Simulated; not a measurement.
# EuBrO: parallel and opposed starts, part 2 of 2

Does EuBrO prefer parallel or opposed moments?

Plane-wave spin-polarised DFT; first run at PBEsol with U = 7.8 eV on Eu f; each input names its own settings.

So far. Step 5 (Start 4: antiferro q=(0,0,1/2) +−−+): The run ends antiferromagnetic, with moments up to 5.86 μB.

## 6. Run 5 (antiferro q=(0,1/2,0) +−+−)

Level of this step: PBEsol with U = 7.8 eV on Eu f; plane-wave spin-polarised DFT, collinear, default PAW files, self-consistent single point.

The density is converged from the given moments; the state reached depends on that start.

This order needs a doubled cell of 12 atoms.

This run holds the same structure in another cell (b 3.924 → 7.848 Å, c 16.030 → 8.015 Å).

File input.yaml:

```yaml
crystal:
  lattice:
    - [3.924, 0.0, 0.0]
    - [0.0, 7.848, 0.0]
    - [0.0, 0.0, 8.015]
  atoms:
    - { symbol: Eu, position: [0.0, 0.25, 0.145], spin: 7.0 }
    - { symbol: Eu, position: [0.0, 0.75, 0.145], spin: -7.0 }
    - { symbol: Eu, position: [0.5, 0.0, 0.855], spin: 7.0 }
    - { symbol: Eu, position: [0.5, 0.5, 0.855], spin: -7.0 }
    - { symbol: Br, position: [0.0, 0.25, 0.66] }
    - { symbol: Br, position: [0.0, 0.75, 0.66] }
    - { symbol: Br, position: [0.5, 0.0, 0.34] }
    - { symbol: Br, position: [0.5, 0.5, 0.34] }
    - { symbol: O, position: [0.0, 0.0, 0.0] }
    - { symbol: O, position: [0.0, 0.5, 0.0] }
    - { symbol: O, position: [0.5, 0.25, 0.0] }
    - { symbol: O, position: [0.5, 0.75, 0.0] }
magnetization:
  spin_polarized: true
kpoints:
  mp_grid: { grid: [6, 3, 4] }
hamiltonian:
  xc: pbesol
  hubbard:
    sites: [{ species: Eu, l: f, u_eff: 7.8 }]
    projectors: ortho-atomic
scf:
  occupations: { method: fermi_dirac, width: 0.1 }
  lower_state_search: "off"
checkpoint:
  write: ground.run
  compress: false
  write_wavefunctions: false
  write_every: 100000
```

Launch:

```bash
dft run input.yaml --threads 4 --pin off --max-ram 8192MiB --backend cpu --events-out ev --progress --plain --runs-dir out
```

Numbers of over 12 decimals in the logs are rounded to 6 here.

Output:

```text
[...]
Crystal: 12 atoms, lattice volume = 246.826 Å³
Basis set: ecut = 420 eV, 4849 PW (Γ)
Bands: 89, of which v1, the nominal top of the filled ones, is band 60 counted from 1 (59 counted from 0)
Symmetry: 4 space group operations
[...]
k-points: 28 of 72
[...]
Starting moments: Σ|m| = 28 μB on 4 of 12 sites
[...]
Free energy (F): -47863.163112 eV
[...]
Internal energy: -47863.162857 eV  (E = F + TS)
E sigma→0 (E₀):  -47863.162985 eV
Entropy (-TS):   -0.000255 eV (-0.021 meV/atom)
Fermi energy:    8.599507 eV
[...]
Occupation matrices written to <dir>
[key lines of the parts left out:]
SCF converged after 41 iterations
Magnetization: 0.0000 μB (60.0000 up, 60.0000 down)
```

The job ended after 38 s (4 threads of Arm Neoverse V2, shared host; peak memory 1.5 GiB).

The run ends antiferromagnetic, with moments up to 5.86 μB, 0.231 meV an atom below the first run in free energy.

## 7. Start 6: antiferro q=(1/2,1/2,0) +−+−

The cell is doubled to 12 atoms to hold this order.

This run holds the same structure in another cell (a 3.924 → 7.848 Å, b 7.848 → 5.549 Å, γ 90.0 → 45.0°).

input.yaml, the sections that differ from step 6:

```yaml
crystal:
  lattice:
    - [7.848, 0.0, 0.0]
    - [3.924, 3.924, 0.0]
    - [0.0, 0.0, 8.015]
  atoms:
    - { symbol: Eu, position: [0.75, 0.5, 0.145], spin: 7.0 }
    - { symbol: Eu, position: [0.25, 0.5, 0.145], spin: -7.0 }
    - { symbol: Eu, position: [0.25, 0.0, 0.855], spin: 7.0 }
    - { symbol: Eu, position: [0.75, 0.0, 0.855], spin: -7.0 }
    - { symbol: Br, position: [0.75, 0.5, 0.66] }
    - { symbol: Br, position: [0.25, 0.5, 0.66] }
    - { symbol: Br, position: [0.25, 0.0, 0.34] }
    - { symbol: Br, position: [0.75, 0.0, 0.34] }
    - { symbol: O, position: [0.0, 0.0, 0.0] }
    - { symbol: O, position: [0.5, 0.0, 0.0] }
    - { symbol: O, position: [0.0, 0.5, 0.0] }
    - { symbol: O, position: [0.5, 0.5, 0.0] }
kpoints:
  mp_grid: { grid: [3, 6, 4] }
# magnetization, hamiltonian, scf, checkpoint: as in step 6
```

Output:

```text
[...]
Crystal: 12 atoms, lattice volume = 246.826 Å³
Basis set: ecut = 420 eV, 4839 PW (Γ)
Bands: 89, of which v1, the nominal top of the filled ones, is band 60 counted from 1 (59 counted from 0)
Symmetry: 8 space group operations
[...]
k-points: 24 of 72
[...]
Starting moments: Σ|m| = 28 μB on 4 of 12 sites
[...]
Free energy (F): -47863.164366 eV
[...]
Internal energy: -47863.164119 eV  (E = F + TS)
E sigma→0 (E₀):  -47863.164242 eV
Entropy (-TS):   -0.000247 eV (-0.021 meV/atom)
Fermi energy:    8.602456 eV
[...]
Occupation matrices written to <dir>
[key lines of the parts left out:]
SCF converged after 24 iterations
Magnetization: 0.0000 μB (60.0000 up, 60.0000 down)
```

Run time: 19 s. Hardware: 4 threads; peak memory 1.5 GiB; 72 s of CPU time.

The run ends antiferromagnetic, with moments up to 5.86 μB, 0.335 meV an atom below the first run in free energy.

## 8. Ranking

Lowest of the starts tried; no proof of the ground state. Ranking, by row:

```tsv
typed order	final state	order kept	energy over the lowest (meV an atom)	energy (meV a magnetic atom)	largest moment (μB)	net moment (μB a cell)	atoms
antiferro q=(1/2,1/2,0) +-+-	antiferromagnetic	yes	0	0	5.86	0	12
antiferro q=(0,1/2,0) +-+-	antiferromagnetic	yes	0.104	0.313	5.859	0	12
antiferro q=(0,0,1/2) +-+-	antiferromagnetic	yes	0.25	0.75	5.858	0	12
antiferro +-	antiferromagnetic	yes	0.255	0.766	5.858	0	6
ferro ++	ferromagnetic	yes	0.335	1.006	5.858	12	6
antiferro q=(0,0,1/2) +--+	antiferromagnetic	yes	0.344	1.032	5.858	0	12
```

## 9. Check by the couplings

Couplings from a run on the lowest state (constrained moments), for some of the shells:

```tsv
pair	distance (Å)	mean J (meV)	range within the shell (meV)
Eu–Eu	3.62	-0.0272	0.019
Eu–Eu	3.92	-0.111	0
Eu–Eu	5.55	-0.0140	0
Eu–Eu	6.33	0.0025	0
Eu–Eu	6.63	-8.9e-4	0
Eu–Eu	7.85	-2.4e-4	0
Eu–Eu	8.02	3.8e-4	0
Eu–Eu	8.42	4.5e-5	0
```

With E = −Σ J e·e over ordered pairs, summed pair by pair out to 11.22 Å, the orders cost (meV a magnetic atom):

```tsv
typed order	self-consistent	from the couplings
antiferro q=(1/2,1/2,0) +-+-	0.0	0.0
antiferro q=(0,1/2,0) +-+-	0.3	0.4
antiferro q=(0,0,1/2) +-+-	0.7	0.8
antiferro +-	0.8	0.8
ferro ++	1.0	1.0
antiferro q=(0,0,1/2) +--+	1.0	1.1
```

## 10. What came out

```json
{
  "lowest state found": "antiferromagnetic (typed antiferro q=(1/2,1/2,0) +−+−)",
  "largest site moment in that state": "5.86 μB",
  "net moment a cell in that state": "0 μB",
  "next state": "antiferromagnetic, 0.313 meV a magnetic atom higher"
}
```

What this shows: Of the runs that finished, the antiferromagnetic state from the start «antiferro q=(1/2,1/2,0) +−+−» lies lowest, with moments up to 5.86 μB, 0.31 meV a magnetic atom below the next, another antiferromagnetic state. The two lowest states lie so close that the mesh, the functional or spin–orbit coupling could swap them. The moments on Eu change by no more than 1 % between the orders, so they keep their size. The couplings rank the orders as the self-consistent runs do; the largest miss is 0.0632 meV, on an order at 0.313 meV.

What this leaves open: Only the starts of this study were tried; further patterns, canted and longer-period orders are not in the ranking. The cell is a database entry; whether it is the phase that this substance takes at low temperature was not checked, so the results belong to this structure alone. The program's own search for lower states was off in the run that this rests on. Open f shells have many stationary orbital fillings and no spin–orbit coupling acts here, so the state need not be the lowest and spin-only moments miss the orbital part.

[Logs and program files are shortened in this print: banners, set-up blocks, solver, clock and traceback lines can be left out without a mark of their own.]

[Logs are printed without paths, hosts, clocks, repeated set-up lines and the standing remarks that a program may print on its own settings, such as how far it seeks lower states.]

[Hosts, paths, dates, database ids (printed as entryN), source tags and the programs' standing remarks are cut or masked in the printed files.]

[Where a cell is said to come from a database of computed structures, the database is the Materials Project.]
